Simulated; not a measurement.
## F_N in GaN (P6_3mc), charge −1

Wanted: the geometry of F_N at charge −1 in GaN (P6_3mc), and the states that it brings. We take a cell of 72 host atoms with 1 N taken out and 1 F put in.

Method: plane-wave PAW DFT, r2SCAN; relaxation and single points of a defect supercell at fixed charge in a uniform background.

### Step 1. Starting point

The cell holds 72 atoms: 36 Ga, 35 N and 1 F. Its edges and angles: a = 9.550 Å, b = 9.550 Å, c = 10.368 Å, α = 90.0°, β = 90.0°, γ = 120.0°. It derives from GaN (space group P6_3mc). Nearest the centre at fractional (0.556, 0.444, 0.438): F35 at 0.00 Å, Ga26 at 1.95 Å, Ga58 at 1.95 Å, Ga34 at 1.95 Å, Ga33 at 1.95 Å, N28 at 3.18 Å, N32 at 3.18 Å, N60 at 3.18 Å. The cell carries charge −1.

Coordinates:

```xyz
72
Lattice="9.5498 0.0000 0.0000 -4.7749 8.2704 0.0000 0.0000 0.0000 10.3677" Properties=species:S:1:pos:R:3 pbc="T T T"
Ga    1.5916    0.9189    2.5873
Ga    0.0000    1.8379    5.1792
N     1.5916    0.9189    4.5405
N     0.0000    1.8379    1.9486
Ga    1.5916    0.9189    7.7711
Ga    0.0000    1.8379   10.3630
N     1.5916    0.9189    9.7243
N     0.0000    1.8379    7.1324
Ga    0.0000    3.6757    2.5873
Ga   -1.5916    4.5947    5.1792
N     0.0000    3.6757    4.5405
N    -1.5916    4.5947    1.9486
Ga    0.0000    3.6757    7.7711
Ga   -1.5916    4.5947   10.3630
N     0.0000    3.6757    9.7243
N    -1.5916    4.5947    7.1324
Ga   -1.5916    6.4325    2.5873
Ga   -3.1833    7.3515    5.1792
N    -1.5916    6.4325    4.5405
N    -3.1833    7.3515    1.9486
Ga   -1.5916    6.4325    7.7711
Ga   -3.1833    7.3515   10.3630
N    -1.5916    6.4325    9.7243
N    -3.1833    7.3515    7.1324
Ga    4.7749    0.9189    2.5873
Ga    3.1833    1.8379    5.1792
N     4.7749    0.9189    4.5405
N     3.1833    1.8379    1.9486
Ga    4.7749    0.9189    7.7711
Ga    3.1833    1.8379   10.3630
N     4.7749    0.9189    9.7243
N     3.1833    1.8379    7.1324
Ga    3.1833    3.6757    2.5873
Ga    1.5916    4.5947    5.1792
F     3.1833    3.6757    4.5405
N     1.5916    4.5947    1.9486
Ga    3.1833    3.6757    7.7711
Ga    1.5916    4.5947   10.3630
N     3.1833    3.6757    9.7243
N     1.5916    4.5947    7.1324
Ga    1.5916    6.4325    2.5873
Ga    0.0000    7.3515    5.1792
N     1.5916    6.4325    4.5405
N     0.0000    7.3515    1.9486
Ga    1.5916    6.4325    7.7711
Ga    0.0000    7.3515   10.3630
N     1.5916    6.4325    9.7243
N     0.0000    7.3515    7.1324
Ga    7.9582    0.9189    2.5873
Ga    6.3665    1.8379    5.1792
N     7.9582    0.9189    4.5405
N     6.3665    1.8379    1.9486
Ga    7.9582    0.9189    7.7711
Ga    6.3665    1.8379   10.3630
N     7.9582    0.9189    9.7243
N     6.3665    1.8379    7.1324
Ga    6.3665    3.6757    2.5873
Ga    4.7749    4.5947    5.1792
N     6.3665    3.6757    4.5405
N     4.7749    4.5947    1.9486
Ga    6.3665    3.6757    7.7711
Ga    4.7749    4.5947   10.3630
N     6.3665    3.6757    9.7243
N     4.7749    4.5947    7.1324
Ga    4.7749    6.4325    2.5873
Ga    3.1833    7.3515    5.1792
N     4.7749    6.4325    4.5405
N     3.1833    7.3515    1.9486
Ga    4.7749    6.4325    7.7711
Ga    3.1833    7.3515   10.3630
N     4.7749    6.4325    9.7243
N     3.1833    7.3515    7.1324
```

Known beforehand: the electronic dielectric constant, (5.83, 5.83, 6.02), and the static one, (10.10, 10.10, 11.19), computed on the host (DFPT, PBEsol, on the r2SCAN cell), and a cell off the functional's own equilibrium shifts the ionic part.

The cell's shortest repeat is 9.5 Å.

The run is spin-polarised, with the moment locked to 1 μB.

### Step 2. Relaxation, r2SCAN

Each atom starts 0.05 Å or so off its site in a random direction: a symmetric start keeps its symmetry, and would miss off-centre moves and Jahn–Teller distortions. Forces are taken at one point at (¼, ¼, ¼). The cell holds 1 electron more than the neutral one, with a uniform background that keeps it neutral on the whole. The electron count is odd, so at least one spin is unpaired; this run locks the moment at 1 μB.

qm1_M1.relax/input.yaml reads:

```yaml
crystal:
  lattice:
    - [3.18327254, 0.0, 0.0]
    - [-1.59163627, 2.75679489, 0.0]
    - [0.0, 0.0, 5.18383161]
  atoms:
    - { symbol: Ga, position: [0.66666667, 0.33333333, 0.49910624] }
    - { symbol: Ga, position: [0.33333333, 0.66666667, 0.99910624] }
    - { symbol: "N", position: [0.66666667, 0.33333333, 0.87589376] }
    - { symbol: "N", position: [0.33333333, 0.66666667, 0.37589376] }
  supercell: [3, 3, 2]
  defects: [{ substitution: { at: 34, symbol: F } }]
total_charge: -1
basis:
  ecutwfc: 500
  xc_grid: 2
hamiltonian:
  xc: r2scan
  pseudopotentials: { kind: paw, paw: { folder: soft_1 } }
kpoints:
  mp_grid: { grid: [1, 1, 1], shift: [0.25, 0.25, 0.25] }
magnetization:
  spin_polarized: true
  initial_magnetization: 1
  spin_locking: { lock_magnetization: hard }
scf:
  occupations: { method: fixed }
  max_iter: 100
output:
  forces: true
  charged_corrections: { epsilon: [5.83, 5.83, 6.02], static_epsilon: [10.1, 10.1, 11.19] }
relax:
  f_tol: 0.02
  max_steps: 80
  random_displacement: { amplitude: 0.05, seed: 9209 }
checkpoint:
  write: "../qm1_M1.relax.run"
  compress: false
  write_wavefunctions: true
  write_every: 100000
```

Command:

```console
> dft run input.yaml --threads 4 --pin off --max-ram 15073MiB --backend cpu --events-out ev --progress --plain --runs-dir out
```

Numbers of over 12 decimals in the logs are rounded to 6 here.

Output:

```text
[... repeated set-up lines and file paths are left out, and long positions are rounded to six places ...]
Warning: This run holds its total moment fixed (magnetization.spin_locking.lock_magnetization: hard) and mixes its density by anderson or broyden (scf.mixing.algorithm, typed or taken by auto). [...]
Engine: dft, aarch64-unknown-linux-gnu
Pseudopotentials: kind: paw
Pseudopotential: Ga, paw, valence charge 13, recommended cutoff 500 eV (meta_gga), soft_1/Ga.paw
Pseudopotential: N, paw, valence charge 5, recommended cutoff 500 eV (meta_gga), soft_1/N.paw
Pseudopotential: F, paw, valence charge 7, recommended cutoff 500 eV (meta_gga), soft_1/F.paw
Functional definition: r2SCAN
  parameter k0 = 0.174
  parameter k1 = 0.065
  parameter a1 = 4.9479
  exchange = r2scan_x(k0 = k0, k1 = k1, a1 = a1)
  correlation = r2scan_c
Crystal: 72 atoms, lattice volume = 818.845 Å³
Basis set: ecut = 500 eV, 20899 PW (Γ), exchange–correlation on 144×144×160 points (8 copies of the dense FFT grid, shifted against one another)
Bands: 398, of which v1, the nominal top of the filled ones, is band 326 counted from 1 (325 counted from 0)
Symmetry: 1 space group operations
k-points: 1
Non-local potential: Ga, projectors of the file, l = 0: 2, l = 1: 2, l = 2: 3, l = 3: 1
Non-local potential: N, projectors of the file, l = 0: 2, l = 1: 2, l = 2: 1
Non-local potential: F, projectors of the file, l = 0: 2, l = 1: 2, l = 2: 1
PAW form: soft (Blöchl's): semilocal exchange-correlation on the pseudo side does not see the compensation charge
PAW frozen core: Ga, regenerated for the run's functional (the file was generated under x = pbe(κ = 0.804, μ = 0.219515), c = pbe(β = 0.066725))
PAW frozen core: N, regenerated for the run's functional (the file was generated under x = pbe(κ = 0.804, μ = 0.219515), c = pbe(β = 0.066725))
PAW frozen core: F, regenerated for the run's functional (the file was generated under x = pbe(κ = 0.804, μ = 0.219515), c = pbe(β = 0.066725))
PAW one-centre angular grid: Ga, 590 points (default); XC on 160 Gauss nodes
PAW one-centre angular grid: N, 302 points (default); XC on 160 Gauss nodes
PAW one-centre angular grid: F, 302 points (default); XC on 160 Gauss nodes
Initial density: superposition of atomic densities (chi_scale 0.1, normalization cell, long waves kept (reshape's long-wave potential 0.55 eV rms))
Starting moments: Σ|m| = 1 μB on 72 of 72 sites
Initial wavefunctions: pseudopotential atomic-orbital guess
Functional: x = r2scan, c = r2scan; τ floored in thin density (d = 2e-4 eV/Å³)
SCF iter   1: F=—  HF=-150792.213738 eV  |F-HF|=—  |Δ(HF+E_count)|=         —  Δρ=7.27e-2 (↑7.16e-2 ↓7.27e-2)  dr2=2.01e2  dr2_τ=3.18e0  dr2_m=2.51e-2  M=1.000 μB ∫|m|=1.042 μB  β_m=1.20  ethr=3.10e-3  ⟨swp⟩=4.0  Hψ=2105  notcnv=0  defer=140
preconditioner: auto → Resta (q_TF=auto, 2.626 Å⁻¹)  ε∞=4.4  [insulator: Δε(μ)=0.094 eV  Ē_g=17.835 eV  n_scr=236 (ndim 8)  ℏωp=33.1 eV  f_vac=0.000  ε∞_Penn≈4.4]
spin=Collinear: Resta preconditioning applied to the charge; magnetization (m = ρ↑ − ρ↓) channel mixes plain (no charge-response kernel on spin).
SCF iter   2: F=—  HF=-150760.877360 eV  |F-HF|=—  |Δ(HF+E_count)|=    3.13e1  Δρ=3.63e-2 (↑3.63e-2 ↓3.61e-2)  dr2=4.11e1  dr2_τ=3.03e-1  dr2_m=1.96e-2  M=1.000 μB ∫|m|=1.112 μB  β_m=1.20  ethr=3.10e-3  ⟨swp⟩=5.0  Hψ=1906  notcnv=0  defer=139  κ⁻¹=1.0e0(r=1)
SCF iter   3: F=—  HF=-150756.623049 eV  |F-HF|=—  |Δ(HF+E_count)|=    4.25e0  Δρ=2.17e-2 (↑2.14e-2 ↓2.17e-2)  dr2=1.06e1  dr2_τ=5.72e-2  dr2_m=8.55e-3  M=1.000 μB ∫|m|=1.137 μB  β_m=1.20  ethr=3.10e-3  ⟨swp⟩=3.5  Hψ=1083  notcnv=0  defer=138  κ⁻¹=6.4e-2(r=2)
SCF iter   4: F=—  HF=-150756.209119 eV  |F-HF|=—  |Δ(HF+E_count)|=   4.14e-1  Δρ=1.10e-2 (↑1.10e-2 ↓1.07e-2)  dr2=2.14e0  dr2_τ=2.11e-2  dr2_m=3.52e-3  M=1.000 μB ∫|m|=1.137 μB  β_m=1.20  ethr=1.62e-3  ⟨swp⟩=4.0  Hψ=1543  notcnv=0  defer=140  κ⁻¹=5.4e-3(r=3)
SCF iter   5: F=—  HF=-150756.084635 eV  |F-HF|=—  |Δ(HF+E_count)|=   1.24e-1  Δρ=3.67e-3 (↑3.67e-3 ↓3.56e-3)  dr2=3.10e-1  dr2_τ=3.02e-3  dr2_m=3.41e-3  M=1.000 μB ∫|m|=1.127 μB  β_m=1.20  ethr=3.29e-4  ⟨swp⟩=4.0  Hψ=1431  notcnv=0  defer=141  κ⁻¹=1.5e-3(r=4)
SCF iter   6: F=—  HF=-150756.105519 eV  |F-HF|=—  |Δ(HF+E_count)|=   2.09e-2  Δρ=1.80e-3 (↑1.69e-3 ↓1.80e-3)  dr2=6.35e-2  dr2_τ=5.67e-4  dr2_m=4.08e-4  M=1.000 μB ∫|m|=1.128 μB  β_m=1.20  ethr=4.76e-5  ⟨swp⟩=2.0  Hψ=1100  notcnv=0  defer=141  κ⁻¹=2.6e-4(r=5)
SCF iter   7: F=—  HF=-150756.128839 eV  |F-HF|=—  |Δ(HF+E_count)|=   2.33e-2  Δρ=1.15e-3 (↑1.15e-3 ↓1.10e-3)  dr2=2.35e-2  dr2_τ=1.48e-4  dr2_m=1.35e-4  M=1.000 μB ∫|m|=1.130 μB  β_m=1.20  ethr=9.76e-6  ⟨swp⟩=2.5  Hψ=1317  notcnv=0  defer=141  κ⁻¹=7.9e-5(r=6)
SCF iter   8: F=—  HF=-150756.141250 eV  |F-HF|=—  |Δ(HF+E_count)|=   1.24e-2  Δρ=4.46e-4 (↑4.30e-4 ↓4.46e-4)  dr2=3.17e-3  dr2_τ=3.33e-5  dr2_m=2.51e-5  M=1.000 μB ∫|m|=1.130 μB  β_m=1.20  ethr=3.62e-6  ⟨swp⟩=3.5  Hψ=1320  notcnv=0  defer=141  κ⁻¹=1.2e-5(r=7)
SCF iter   9: F=—  HF=-150756.141873 eV  |F-HF|=—  |Δ(HF+E_count)|=   6.22e-4  Δρ=1.73e-4 (↑1.73e-4 ↓1.69e-4)  dr2=6.82e-4  dr2_τ=2.96e-6  dr2_m=4.52e-6  M=1.000 μB ∫|m|=1.128 μB  β_m=1.20  ethr=4.87e-7  ⟨swp⟩=2.5  Hψ=1452  notcnv=0  defer=141  κ⁻¹=2.7e-6(r=8)
SCF iter  10: F=—  HF=-150756.142017 eV  |F-HF|=—  |Δ(HF+E_count)|=   1.45e-4  Δρ=7.41e-5 (↑7.11e-5 ↓7.41e-5)  dr2=1.36e-4  dr2_τ=1.64e-6  dr2_m=2.43e-6  M=1.000 μB ∫|m|=1.128 μB  β_m=1.20  ethr=1.05e-7  ⟨swp⟩=2.0  Hψ=1312  notcnv=0  defer=141  κ⁻¹=5.8e-6(r=8)
SCF iter  11: F=—  HF=-150756.142093 eV  |F-HF|=—  |Δ(HF+E_count)|=   7.53e-5  Δρ=3.25e-5 (↑3.25e-5 ↓3.25e-5)  dr2=1.57e-5  dr2_τ=1.61e-7  dr2_m=3.02e-7  M=1.000 μB ∫|m|=1.128 μB  β_m=1.20  ethr=2.09e-8  ⟨swp⟩=2.5  Hψ=1313  notcnv=0  defer=141  κ⁻¹=2.1e-6(r=8)
SCF iter  12: F=-150756.142126 eV  HF=-150756.142114 eV  |F-HF|=1.16e-5  |Δ(HF+E_count)|=   2.13e-5  Δρ=2.36e-5 (↑2.36e-5 ↓2.36e-5)  dr2=8.13e-6  dr2_τ=6.73e-8  dr2_m=1.20e-8  M=1.000 μB ∫|m|=1.128 μB  ethr=1.54e-9  ⟨swp⟩=4.0  Hψ=2105  notcnv=0
SCF 1 converged in 12 iterations: F = -150756.142126 eV  dr2 = 8.13e-6
  greatest PAW one-centre occupation: 0.995 electrons in one spin orbital (limit 2), on the Ga atom at site 33 (counted from 0), in its partial waves of l = 2
relax step   1: F+E_penalty+E_count = -150756.14212558 eV  Δ(F+E_penalty+E_count) = +0.000e0 eV  max|allowed force component| = 2.302e0 eV/Å  Δτ_max = 0.0000 Å  (12 SCF iters, dr2 threshold 1.00e-5 eV, accepted)
[... the SCF cycles and remarks between the steps are left out from here to the last step ...]
[...]
SCF iter   5: F=—  HF=-150760.067649 eV  |F-HF|=—  |Δ(HF+E_count)|=   8.32e-5  Δρ=5.73e-5 (↑5.73e-5 ↓5.41e-5)  dr2=8.62e-5  dr2_τ=3.70e-7  dr2_m=8.17e-7  M=1.000 μB ∫|m|=1.208 μB  β_m=1.20  ethr=3.60e-8  ⟨swp⟩=2.0  Hψ=1248  notcnv=0  defer=128  κ⁻¹=1.9e-3(r=4)
SCF iter   6: F=—  HF=-150760.068197 eV  |F-HF|=—  |Δ(HF+E_count)|=   5.48e-4  Δρ=3.10e-5 (↑2.91e-5 ↓3.10e-5)  dr2=2.42e-5  dr2_τ=1.17e-7  dr2_m=3.72e-7  M=1.000 μB ∫|m|=1.208 μB  β_m=1.20  ethr=1.32e-8  ⟨swp⟩=2.0  Hψ=1248  notcnv=0  defer=128  κ⁻¹=5.1e-4(r=5)
SCF iter   7: F=—  HF=-150760.068198 eV  |F-HF|=—  |Δ(HF+E_count)|=   5.92e-7  Δρ=8.54e-6 (↑8.54e-6 ↓7.65e-6)  dr2=1.59e-6  dr2_τ=1.40e-8  dr2_m=4.55e-8  M=1.000 μB ∫|m|=1.208 μB  β_m=1.20  ethr=3.72e-9  ⟨swp⟩=2.0  Hψ=1319  notcnv=0  defer=128  κ⁻¹=8.8e-5(r=6)
SCF iter   8: F=—  HF=-150760.068199 eV  |F-HF|=—  |Δ(HF+E_count)|=   9.13e-7  Δρ=4.93e-6 (↑4.93e-6 ↓4.83e-6)  dr2=4.56e-7  dr2_τ=4.96e-9  dr2_m=1.79e-9  M=1.000 μB ∫|m|=1.208 μB  β_m=1.20  ethr=2.45e-10  ⟨swp⟩=2.0  Hψ=1319  notcnv=0  defer=128  κ⁻¹=1.5e-5(r=7)
SCF iter   9: F=—  HF=-150760.068200 eV  |F-HF|=—  |Δ(HF+E_count)|=   1.21e-6  Δρ=2.77e-6 (↑2.67e-6 ↓2.77e-6)  dr2=1.44e-7  dr2_τ=1.26e-9  dr2_m=8.65e-10  M=1.000 μB ∫|m|=1.208 μB  β_m=1.20  ethr=7.00e-11  ⟨swp⟩=2.0  Hψ=1319  notcnv=0  defer=128  κ⁻¹=1.7e-6(r=8)
SCF iter  10: F=-150760.068200 eV  HF=-150760.068200 eV  |F-HF|=1.94e-8  |Δ(HF+E_count)|=   4.12e-7  Δρ=1.08e-6 (↑1.08e-6 ↓1.04e-6)  dr2=2.57e-8  dr2_τ=1.98e-10  dr2_m=4.89e-10  M=1.000 μB ∫|m|=1.208 μB  ethr=1.54e-11  ⟨swp⟩=4.0  Hψ=2109  notcnv=0
SCF 13 converged in 10 iterations: F = -150760.068200 eV  dr2 = 2.57e-8
relax step  13: F+E_penalty+E_count = -150760.06820027 eV  Δ(F+E_penalty+E_count) = -3.984e-3 eV  max|allowed force component| = 1.630e-2 eV/Å  Δτ_max = 0.0165 Å  (10 SCF iters, accepted)
NSCF: frozen V_eff on 1 k-points
the band table was solved once a step of the walk had ended and its energy, with any forces and stress, was formed, with the checks that follow a solve (2991 applications of the Hamiltonian). They found nothing against the state; [...]
iter 1 solved again at ethr=3.95e-12 eV; its pass at ethr=3.10e-3 eV (dr2=2.57e-8 eV) is discarded
SCF iter   1: F=—  HF=-150760.068200 eV  |F-HF|=—  |Δ(HF+E_count)|=         —  Δρ=1.08e-6 (↑1.08e-6 ↓1.04e-6)  dr2=2.57e-8  dr2_τ=1.98e-10  dr2_m=4.89e-10  M=1.000 μB ∫|m|=1.208 μB  β_m=1.20  ethr=3.95e-12  ⟨swp⟩=3.0  Hψ=2871  notcnv=0
SCF iter   2: F=-150760.068200 eV  HF=-150760.068200 eV  |F-HF|=1.16e-8  |Δ(HF+E_count)|=   1.03e-8  Δρ=8.00e-7 (↑7.93e-7 ↓8.00e-7)  dr2=1.57e-8  dr2_τ=9.53e-11  dr2_m=1.96e-11  M=1.000 μB ∫|m|=1.208 μB  ethr=3.94e-12  ⟨swp⟩=3.0  Hψ=1458  notcnv=0
SCF 14 converged in 2 iterations: F = -150760.068200 eV  dr2 = 1.57e-8
NSCF: frozen V_eff on 1 k-points
the band table was solved once a step of the walk had ended and its energy, with any forces and stress, was formed, with the checks that follow a solve (2225 applications of the Hamiltonian). They found nothing against the state; [...]
SCF converged after 2 iterations
Stability not checked: this state was not tested for a lower state beside it, because the mixer in use, unlike msr1, does not test its closes by its own steps (another_mixer; see scf.mixing.algorithm and scf.lower_state_search)
Magnetization: 1.0000 μB (326.0000 up, 325.0000 down)
Absolute magnetization: 1.1831 μB (∫|ρ↑−ρ↓|, with the PAW one-centre terms)
Spin contamination: 0.0079 ħ² per cell (⟨S²⟩ above its minimum at these occupations)
Per-site moments (μB) at R_I (Å): [(7.115363408642733e-5, 0.807540), (-1.50623786716518e-5, 0.806899), (0.000155057, 0.795228), [... 69 left out ...]
Free energy (F): -150760.068200 eV
Harris-Foulkes:  -150760.068200 eV  (|F-HF|=1.16e-8)
Internal energy: -150760.068200 eV  (E = F + TS)
E sigma→0 (E₀):  -150760.068200 eV
Fermi energy:    12.331370 (↑ 12.331370, ↓ 10.307673) eV
--- Per-component energies (eV) ---
  E_band       = -563.683762
  E_kinetic    = 8748.257944
  E_local      = -51290.757928  (includes V_loc(G=0)·N_el)
  E_nonlocal   = -1860.174615
  E_hartree    = 32482.778332
  E_xc         = -4201.702100
  E_vxc        = -5088.221168  (∫ρ·V_xc dr)
  E_paw        = -77161.613887  (= ΣΔE_a)
  E_vpaw       = -16317.219062  (= ΣTr[D̂ρ^β])
  E_aug_tail   = 0.001223  (compensation charges beyond the density's cutoff)
  E_vtau       = 278.873809  (kinetic-family band-sum trace: ∫τ·v_τ [+ j·A + Jᵃ·Aᵃ] dr)
  E_ewald      = -57452.280657
  E_core_change = -24.576512  (= ΣΔE_core)
  E_smearing   = -0.000000  (= −TS)
  E_closure    = 0.000000  (closes the sum)
  E_deformation_potential = -18.069634  (in the stress; not in F)
  Σ components = -150760.068200   (vs F -150760.068200, Δ=0.00e0)
--- Forces (eV/Å), atoms counted from 1 ---
  atom   1  Ga    -0.00124057    -0.00447201    -0.00060262
  atom   2  Ga    -0.00177095     0.00076155     0.00071705
  [... 23 atoms left out ...]
  atom  26  Ga    -0.00136279    -0.00872301     0.00665225
  [... 1 atom left out ...]
  atom  28  N     -0.00150187     0.00799150     0.00649704
  [... 3 atoms left out ...]
  atom  32  N     -0.00372510     0.00660918    -0.00859624
  atom  33  Ga    -0.00371751    -0.01219622     0.01277593
  atom  34  Ga    -0.01635339    -0.00624084    -0.00308262
  atom  35  F     -0.00166586     0.01397357    -0.01084811
  atom  36  N     -0.00276647    -0.00149359    -0.00305703
  [... 21 atoms left out ...]
  atom  58  Ga     0.00204898    -0.00010947    -0.00230502
  [... 1 atom left out ...]
  atom  60  N      0.00113800     0.00084725     0.00332301
  [... 3 atoms left out ...]
  atom  64  N      0.00825018     0.00052350     0.00914655
  [... 8 atoms left out ...]
  max |Σ_I F_I| component: 2.67e-3 eV/Å
--- Charged-cell corrections in eV (Makov–Payne, q = -1.000 e, ε = [10.100, 10.100, 11.190]) ---
  F (periodic)     = -150760.068200  (uncorrected; the corrections below are reported, never added to it)
  E_corr1          = +0.209877  (monopole, q²α_M/2ε̄L, of the cell on which ε is isotropic)
  F Makov-Payne    = -150759.858323  (F + E_corr1; no measured alignment; for a localised charge, not one spread in a band: unchecked)
  no potential alignment in this run, which stands beside a crystal: run the host's input off dft write-host-input, and read the two finished runs by dft place-levels (neither reads a slab, a wire or a sheet, whose cell leaves a vacuum)
--- Band table (eV) ---
  k-point 0 ↑: bands = ["-15.9602", "-7.1785", "-6.9820", "-6.9688", [... 390 left out ...] "18.6970", "18.7886", "18.8357", "19.0243"]
  k-point 0 ↓: bands = ["-15.8913", "-7.1714", "-6.9751", "-6.9624", [... 390 left out ...] "18.7190", "18.8103", "18.8547", "19.0453"]
--- Relaxed structure (13 steps of the walk, 12 accepted, 0 SCFs on fresh bases) ---
  F+E_penalty+E_count = -150760.06820027 eV   max|allowed force component| = 1.630e-2 eV/Å
  atoms:
    - { symbol: Ga, position: [0.228689, 0.112855, 0.255511] }
    - { symbol: Ga, position: [0.120762, 0.227211, 0.499632] }
    [... 23 atoms left out ...]
    - { symbol: Ga, position: [0.463946, 0.231866, 0.505589] }
    [... 1 atom left out ...]
    - { symbol: N, position: [0.445748, 0.214840, 0.179034] }
    [... 3 atoms left out ...]
    - { symbol: N, position: [0.444019, 0.218928, 0.697639] }
    - { symbol: Ga, position: [0.552911, 0.443163, 0.211583] }
    - { symbol: Ga, position: [0.468193, 0.565653, 0.503863] }
    - { symbol: F, position: [0.432757, 0.385314, 0.364471] }
    - { symbol: N, position: [0.446008, 0.564353, 0.178202] }
    [... 21 atoms left out ...]
    - { symbol: Ga, position: [0.741415, 0.540998, 0.505709] }
    [... 1 atom left out ...]
    - { symbol: N, position: [0.780577, 0.557189, 0.187582] }
    [... 3 atoms left out ...]
    - { symbol: N, position: [0.779463, 0.555881, 0.696851] }
    [... 8 atoms left out ...]
```

Run time: 17 min. Hardware: 4 threads of Arm Neoverse V1, shared host; peak memory 4.9 GiB.

Step by step:

| step | energy less that of the first step (eV) | largest force component (eV/Å) |
| --- | --- | --- |
| 1 | 0.0000 | 2.3016 |
| 2 | -1.5020 | 0.9624 |
| 3 | -2.1741 | 1.3202 |
| 4 | -2.6705 | 1.5464 |
| 5 | -3.0854 | 0.9652 |
| 6 | -3.3924 | 0.7402 |
| 7 | -3.6312 | 0.8123 |
| 8 | -3.7507 | 0.4834 |
| 9 | -3.8415 | 0.8911 |
| 10 | -3.9166 | 0.1863 |
| 11 | -3.9221 | 0.1315 |
| 12 | -3.9139 | 0.2121 |
| 13 | -3.9261 | 0.0163 |

Relaxation step 12 was tried and not accepted.

The atoms that moved most (Å, from the sites as typed, ahead of the random displacement, the mean shift of all atoms taken out):

| atom | dx | dy | dz | length |
| --- | --- | --- | --- | --- |
| F35 | -0.895 | -0.491 | -0.760 | 1.273 |
| Ga33 | -0.024 | -0.013 | -0.392 | 0.392 |
| Ga58 | -0.283 | -0.122 | 0.066 | 0.315 |
| Ga34 | 0.174 | 0.081 | 0.047 | 0.198 |
| Ga26 | 0.135 | 0.078 | 0.065 | 0.169 |
| N36 | -0.032 | 0.071 | -0.099 | 0.126 |
| N28 | 0.043 | -0.063 | -0.090 | 0.118 |
| N32 | 0.007 | -0.029 | 0.103 | 0.107 |

The largest force component ends at 0.0163 eV/Å, within the tolerance of 0.02 eV/Å. The energy fell by 3.93 eV, counted from the randomly displaced start.

Neighbours of F35 at the end:

| atom | distance (Å) |
| --- | --- |
| Ga33 | 1.871 |
| Ga34 | 2.142 |
| Ga26 | 2.194 |
| N11 | 2.479 |
| N3 | 2.505 |
| N36 | 2.540 |
| N28 | 2.562 |
| Ga9 | 2.571 |
| Ga1 | 2.603 |

[end of part 1 of 2]

[Logs are printed without paths, hosts, clocks, repeated set-up lines and the standing remarks that a program may print on its own settings, such as how far it seeks lower states.]

[Hosts, paths, dates, database ids (printed as entryN), source tags and the programs' standing remarks are cut or masked in the printed files.]

[A defect's name tells the site on which it was built; relaxed atoms can leave that site.]

[For some hosts the program warned that the k-mesh of the response run may be too coarse for force constants and the static dielectric constant; such warnings are not shown here.]
